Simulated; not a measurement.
Records of electronic-structure calculations.

```json
{"subject": "RuS2 (Pa-3) as a reference phase", "lattice_ang": [[5.5808, -0.0, -0.0], [-0.0, 5.5808, -0.0], [-0.0, 0.0, 5.5808]], "atoms": [["Ru", 0.0, 0.5, 0.5], ["Ru", 0.5, 0.5, 0.0], ["Ru", 0.5, 1.0, 0.5], ["Ru", 0.0, 1.0, 0.0], ["S", 0.3863, 0.1137, 0.8863], ["S", 0.1137, 0.8863, 0.3863], ["S", 0.8863, 0.3863, 0.1137], ["S", 0.6137, 0.6137, 0.6137], ["S", 0.3863, 0.3863, 0.3863], ["S", 0.1137, 0.6137, 0.8863], ["S", 0.8863, 0.1137, 0.6137], ["S", 0.6137, 0.8863, 0.1137]], "method": "plane-wave PAW DFT, PBEsol; relaxation of a reference phase for chemical potentials; PAW set soft_1", "program": "unnamed code", "settings": "cutoff 420 eV, 5×5×5 k-mesh, smearing width 0.01 eV, PAW set soft 1", "cost": "1 run, 6.5 s in all on 4 threads of Intel Xeon 6975P-C (Granite Rapids), shared host (the runs of this entry)", "results": {"formation_energy_from_ru_hcp_and_s_pnnm": "-0.714 eV/atom", "volume_per_atom_start_and_end": "14.88 and 14.49 Å³", "cell_vectors_at_the_end_lengths": "5.581, 5.581, 5.581 Å"}}
```

[Logs are printed without paths, hosts, clocks, repeated set-up lines and the standing remarks that a program may print on its own settings, such as how far it seeks lower states.]

[Hosts, paths, dates, database ids (printed as entryN), source tags and the programs' standing remarks are cut or masked in the printed files.]
